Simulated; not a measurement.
# The substitutional impurity Pb_Zn in ZnO (P6_3mc) at charge 0, part 2 of 2

Aim: the structure, spin and electronic states of Pb_Zn in ZnO (P6_3mc) with charge 0. The model is a cell of 72 host atoms with 1 Zn taken out and 1 Pb put in.

Plane-wave PAW DFT, r2SCAN; relaxation and single points of a defect supercell.

So far: Starting point; Relaxing the atoms, r2SCAN.

## 3. Single point on the relaxed structure

Level of this step: plane-wave PAW DFT, r2SCAN; single point of a neutral defect supercell on the structure relaxed with r2SCAN; PAW set soft_1.

Defect states can disperse in a cell of this size, so the energy is taken again at a 2×2×2 shifted mesh, on the relaxed structure. This run also reports how far each state near the gap is spread.

The sampling is now a 2×2×2 shifted mesh.

File q0.point/input.yaml:

```yaml
crystal:
  checkpoint: "../q0.relax.run"
  host: checkpoint
basis:
  ecutwfc: 500
  xc_grid: 2
hamiltonian:
  xc: r2scan
  pseudopotentials: { kind: paw, paw: { folder: soft_1 } }
kpoints:
  mp_grid: { grid: [2, 2, 2], shift: [0.5, 0.5, 0.5] }
scf:
  occupations: { method: fermi_dirac, width: 0.01 }
  max_iter: 100
output:
  forces: true
  eigenvalues: true
  charged_corrections:
    epsilon: [5.3, 5.3, 5.34]
    static_epsilon: [10.07, 10.07, 10.93]
    defect_position: [0.444444, 0.555556, 0.500209]
  eigenstates: { localisation: true }
  populations: true
  band_densities: [{ bands: [v1, v1] }, { bands: [c1, c1] }]
  write_density: true
  write_potential: true
  volumetric_format: npy
checkpoint:
  read: "../q0.relax.run"
  write: "../q0.point.run"
  compress: false
  write_wavefunctions: false
  write_every: 100000
```

Started as:

```console
dft run input.yaml --threads 4 --pin off --max-ram 15073MiB --backend cpu --events-out ev --progress --plain --runs-dir out
```

Numbers of over 12 decimals in the logs are rounded to 6 here.

The program printed:

```text
[...]
crystal.checkpoint: the structure is that of <dir>, a `relax` run, at its step 7: its result, under r2scan at a charge of 0 e; 72 atoms read, 0 with a starting moment; crystal.structure_sha256 for this input is
[...]
Crystal: 72 atoms, lattice volume = 850.248 Å³
Basis set: ecut = 500 eV, 21561 PW (Γ), exchange–correlation on 144×144×160 points (8 copies of the dense FFT grid, shifted against one another)
Bands: 397, of which v1, the nominal top of the filled ones, is band 325 counted from 1 (324 counted from 0)
Symmetry: 1 space group operations
[...]
k-points: 4 of 8 (time reversal used)
[...]
Stability of the state it starts from, as read at its close in the unpolarized treatment: not read negative (Ritz values of 1 − χ₀K, real part plus size of imaginary part, from 1.0 to 1.2, by its mixing steps under no symmetry)
[...]
SCF iter   8: F=-148812.665303 eV  HF=-148812.665303 eV  |F-HF|=2.62e-10  |Δ(HF+E_count)|=   1.28e-8  Δρ=1.51e-6  dr2=2.25e-8  dr2_τ=1.24e-9  ethr=1.54e-11  ⟨swp⟩=9.2  Hψ=9785  notcnv=0
SCF 1 converged in 8 iterations: F = -148812.665303 eV  dr2 = 2.25e-8
[...]
SCF converged after 8 iterations
Free energy (F): -148812.665303 eV
[...]
Internal energy: -148812.665303 eV  (E = F + TS)
E sigma→0 (E₀):  -148812.665303 eV
Fermi energy:    8.611858 eV
[...]
--- Forces (eV/Å), atoms counted from 1 ---
  atom   1  Zn    -0.00899024     0.00056983    -0.00264445
  atom   2  Zn     0.00371468    -0.00842148     0.00677710
  [... 3 atoms left out ...]
  atom   6  Zn    -0.00667093    -0.03637218     0.00642976
  [... 4 atoms left out ...]
  atom  11  O      0.06903269     0.02846878     0.02931732
  [... 2 atoms left out ...]
  atom  14  Zn    -0.01132515     0.00067893     0.01100262
  [... 15 atoms left out ...]
  atom  30  Zn     0.01160128    -0.02516429     0.01544571
  [... 4 atoms left out ...]
  atom  35  O     -0.05593329     0.02220265     0.02435581
  atom  36  O     -0.00503747    -0.00466847    -0.00000651
  [... 1 atom left out ...]
  atom  38  Pb    -0.00611414     0.00828273    -0.01584543
  [... 1 atom left out ...]
  atom  40  O      0.01034751     0.00480108    -0.05978175
  [... 2 atoms left out ...]
  atom  43  O      0.00989902    -0.06979700     0.03935041
  [... 26 atoms left out ...]
  atom  70  Zn     0.02496058     0.01963289     0.00599610
  [... 2 atoms left out ...]
  max |Σ_I F_I| component: 2.41e-2 eV/Å
--- Band table (eV) ---
[...]
[... further k-points left out ...]
--- Löwdin populations: 72 sites ---
  site symbol       q [e]
     0     Zn     10.5156
     1     Zn     10.5155
  [... 3 atoms left out ...]
     5     Zn     10.5127
  [... 4 atoms left out ...]
    10      O      7.1716
  [... 2 atoms left out ...]
    13     Zn     10.5125
  [... 15 atoms left out ...]
    29     Zn     10.5126
  [... 4 atoms left out ...]
    34      O      7.1720
    35      O      7.3037
  [... 1 atom left out ...]
    37     Pb     13.2305
  [... 1 atom left out ...]
    39      O      7.2146
  [... 2 atoms left out ...]
    42      O      7.1715
  [... 26 atoms left out ...]
    69     Zn     10.5128
  [... 2 atoms left out ...]
  spilling = 0.009042 (of n_electrons = 650.000000)
--- Band densities, each state counted as filled ---
  window                                       electrons  max residual (eV)  cut levels
  bands: [v1, v1]                               2.000000             1.3e-9           0
  bands: [c1, c1]                               2.000000             3.1e-4           0
```

Run time: 4.9 min. Hardware: 4 threads of Arm Neoverse V1, shared host; peak memory 7.4 GiB.

In the SCF lines HF is the Harris–Foulkes energy and dr2 the Hartree energy of the density residual, in eV; the loop may stop once dr2 is under the threshold and the program's other checks hold. Hψ counts applications of the Hamiltonian.

Under r2SCAN at a 2×2×2 shifted mesh the largest force component on this structure is 0.07 eV/Å.

States next to the filling edge at the first k-point, on the run's own zero (eigenstates.tsv). The participation number counts the atoms that a state is spread over, of 72; bands count from 0.

| spin | band | energy (eV) | occupation | participation | largest share on | share |
| --- | --- | --- | --- | --- | --- | --- |
| both | 319 | 6.757 | 2.00 | 52.2 | O44 | 0.04 |
| both | 320 | 6.787 | 2.00 | 54.8 | O39 | 0.04 |
| both | 321 | 6.809 | 2.00 | 56.3 | O15 | 0.04 |
| both | 322 | 6.920 | 2.00 | 60.5 | O4 | 0.03 |
| both | 323 | 7.008 | 2.00 | 58.1 | O39 | 0.03 |
| both | 324 | 7.766 | 2.00 | 8.2 | O40 | 0.19 |
| both | 325 | 9.907 | 0.00 | 68.4 | Pb38 | 0.02 |
| both | 326 | 10.591 | 0.00 | 56.7 | Pb38 | 0.04 |
| both | 327 | 10.750 | 0.00 | 55.4 | Pb38 | 0.05 |
| both | 328 | 11.164 | 0.00 | 57.7 | O55 | 0.03 |
| both | 329 | 11.475 | 0.00 | 47.8 | Pb38 | 0.07 |

Under r2SCAN at the first k-point of a 2×2×2 shifted mesh, the highest filled state is spread over 8 of 72 atoms, and the lowest empty one, 2.14 eV above it, is spread over 68 of 72 atoms.

Löwdin populations of the atoms near the centre, and their excess over far atoms of the same element, which can also hold differences between inequivalent host sites (the log counts sites from 0):

| atom | distance from the centre (Å) | electrons | excess |
| --- | --- | --- | --- |
| Pb38 | 0.13 | 13.230 | - |
| O35 | 2.23 | 7.172 | -0.147 |
| O11 | 2.23 | 7.172 | -0.147 |
| O43 | 2.23 | 7.171 | -0.147 |
| O40 | 2.55 | 7.215 | -0.104 |
| Zn6 | 3.26 | 10.513 | -0.004 |
| Zn30 | 3.27 | 10.513 | -0.004 |
| O36 | 3.27 | 7.304 | -0.015 |

Smooth density of the highest filled band in the ac plane at fractional y = 0.556, through the centre, with atoms of Zn and O and Pb within 0.45 Å of it.

Ten even steps from '0' (-1.54 × 1e-1 Å⁻³) to '9' (6.77 × 1e-1 Å⁻³), each cell a mean:
```
111111111112211111111111111
111111111111111111111111111
111111111111111111111111111
111111111122221111111111111
111111111124532111111111111
111111111125731111111111111
111111111126942111111111111
111111111123421111111111111
111111111111111111111111111
111111111222222211111111111
111111112221122211111111111
111211111220012211111211111
111111111221122111111111111
111111111122221111111111111
111111111112211111111111111
111111111111111111111111111
111111111111111111111111111
111111111111111111111111111
111211111112211111112211111
111211111112211111111211111
111111111112211111111111111
111111111111111111111111111
111111111111111111111111111
111111111112211111111111111
```
Columns run along a (9.7 Å), rows up along c (10.4 Å). Atoms in or near the plane, at fractional coordinates: Zn at (0.11, 0.00), O at (0.11, 0.19), Zn at (0.11, 0.50), O at (0.11, 0.69), Zn at (0.44, 0.99), O at (0.45, 0.19), Pb at (0.44, 0.51), O at (0.44, 0.75), Zn at (0.78, 0.00), O at (0.78, 0.19), Zn at (0.78, 0.50), O at (0.78, 0.69).

Smooth density of the lowest empty band in the ac plane at fractional y = 0.556, through the centre, with atoms of Zn and O and Pb within 0.45 Å of it.

Values in units of 1e-2 Å⁻³, 13 rows by 16 columns, each cell a mean:
```
 0.1  0.2  0.2  0.1  0.1  0.1  0.2  0.3  0.1  0.1  0.1  0.1  0.2  0.2  0.1  0.1
 0.2  0.3  0.3  0.2  0.1  0.1  0.1  0.1  0.1  0.1  0.1  0.2  0.3  0.2  0.1  0.1
 0.2  0.1  0.1  0.2  0.2  0.1  1.1  2.5  0.3  0.1  0.2  0.1  0.1  0.1  0.3  0.3
 0.1  1.8  1.0  0.1  0.1  0.1  1.2  2.7  0.3  0.1  0.1  0.2  2.0  0.8  0.1  0.3
 0.1  0.9  0.4  0.1  0.1  0.1  0.1  0.2  0.1  0.1  0.1  0.1  0.9  0.5  0.1  0.2
 0.2  0.1  0.1  0.2  0.1  0.4  0.5  0.1  0.6  0.2  0.1  0.1  0.1  0.2  0.2  0.2
 0.1  0.3  0.2  0.1  0.1  0.3  0.1 -0.6  0.5  0.1  0.1  0.1  0.4  0.2  0.1  0.1
 0.1  0.2  0.1  0.1  0.1  0.1  0.3  0.4  0.2  0.1  0.1  0.1  0.1  0.1  0.1  0.1
 0.2  0.1  0.1  0.1  0.1  0.1  0.1  0.1  0.1  0.1  0.1  0.1  0.1  0.1  0.2  0.2
 0.1  0.3  0.1  0.1  0.2  0.1  0.1  0.1  0.1  0.2  0.2  0.1  0.2  0.2  0.2  0.3
 0.1  2.0  1.0  0.1  0.2  0.1  1.0  2.1  0.3  0.1  0.1  0.2  1.9  1.0  0.1  0.1
 0.1  0.2  0.1  0.1  0.2  0.1  0.1  0.2  0.1  0.1  0.2  0.1  0.2  0.1  0.2  0.2
 0.2  0.3  0.2  0.2  0.1  0.2  0.2  0.3  0.2  0.1  0.1  0.2  0.3  0.2  0.3  0.2
```
Columns run along a (9.7 Å), rows up along c (10.4 Å). Atoms in or near the plane, at fractional coordinates: Zn at (0.11, 0.00), O at (0.11, 0.19), Zn at (0.11, 0.50), O at (0.11, 0.69), Zn at (0.44, 0.99), O at (0.45, 0.19), Pb at (0.44, 0.51), O at (0.44, 0.75), Zn at (0.78, 0.00), O at (0.78, 0.19), Zn at (0.78, 0.50), O at (0.78, 0.69).

Valence density in the ac plane at fractional y = 0.556, through the centre, with atoms of Zn and O and Pb within 0.45 Å of it. It is the smooth field of the valence electrons, not physical close to the nuclei.

Ten steps, logarithmic in the rise over the least value, from '0' (0 e/Å³) to '9' (30 e/Å³), each cell a mean:
```
137851111138962111136852111
112211111113421111112321111
000000000000100000000000010
000000000001110000000000000
000000000123431000000000000
112321111136652111112321111
135642100135652101135642111
136652000013321000146652100
024431000001110000024431000
012210000023321000012210000
025531000245653100024531000
148962000256664100138972100
147851101245653101137862111
112321110123321011112321111
000000000000000000000000000
000000000000000000000000000
000000000000000000000000000
112321111112221011112321111
135642111135642111135642111
146652100136652100136653100
124431000024431000024431000
012210000012210000012210000
025531000013421000024531000
149962100138962100138973100
```
Columns run along a (9.7 Å), rows up along c (10.4 Å). Atoms in or near the plane, at fractional coordinates: Zn at (0.11, 0.00), O at (0.11, 0.19), Zn at (0.11, 0.50), O at (0.11, 0.69), Zn at (0.44, 0.99), O at (0.45, 0.19), Pb at (0.44, 0.51), O at (0.44, 0.75), Zn at (0.78, 0.00), O at (0.78, 0.19), Zn at (0.78, 0.50), O at (0.78, 0.69).

From the caveats of place-levels on the r2SCAN run of this state at a 2×2×2 shifted mesh, each cut to its opening words:

- charge 0: its displacements don't fall off away from the defect: farther atoms stand 0.036 Å off the host's places

## 4. Summary of results

| Property | Result |
| --- | --- |
| charge | 0 |
| total moment | none, the run has no spin polarisation |
| energy gained in the first finished relaxation of this state as set up | 4.29 eV, from the randomly displaced start |
| largest displacement from the ideal sites | 0.57 Å |
| neighbours of Pb38 | O 2.28, O 2.28, O 2.28, O 2.43, Zn 3.24, Zn 3.25, Zn 3.25, Zn 3.27, Zn 3.27, Zn 3.27, Zn 3.27, Zn 3.27, Zn 3.28 Å |
| move of Pb38 off its site | 0.13 Å |
| highest filled state at the first k-point | spread over 8 of 72 atoms |
| lowest empty state at the first k-point | 2.14 eV above it, spread over 68 of 72 atoms |

In words: At charge 0 the cell relaxes by 4.29 eV from its start (a figure that depends in part on that start) in its first finished relaxation; after the last one (r2SCAN) atoms stand up to 0.57 Å from the ideal sites; at the first k-point the highest filled state is spread over 8 of 72 atoms and the lowest empty one lies 2.14 eV above it. place-levels (r2SCAN) holds charge 0 at 0 μB, and puts (+1/0) at 0.62 eV and (0/−1) at 1.26 eV (with band filling) above the valence top, with a gap of 1.23 eV. The energy fell by 4.294 eV from the randomly displaced start; against the sites as typed, O40 ends farthest off, by 0.57 Å, once the mean shift is taken out. Limits: r2SCAN makes the gap too small and tends to spread out bound carriers; spin–orbit coupling, which can matter with heavy atoms, is left out.

[Logs are printed without paths, hosts, clocks, repeated set-up lines and the standing remarks that a program may print on its own settings, such as how far it seeks lower states.]

[Hosts, paths, dates, database ids (printed as entryN), source tags and the programs' standing remarks are cut or masked in the printed files.]

[A defect's name tells the site on which it was built; relaxed atoms can leave that site.]

[For some hosts the program warned that the k-mesh of the response run may be too coarse for force constants and the static dielectric constant; such warnings are not shown here.]
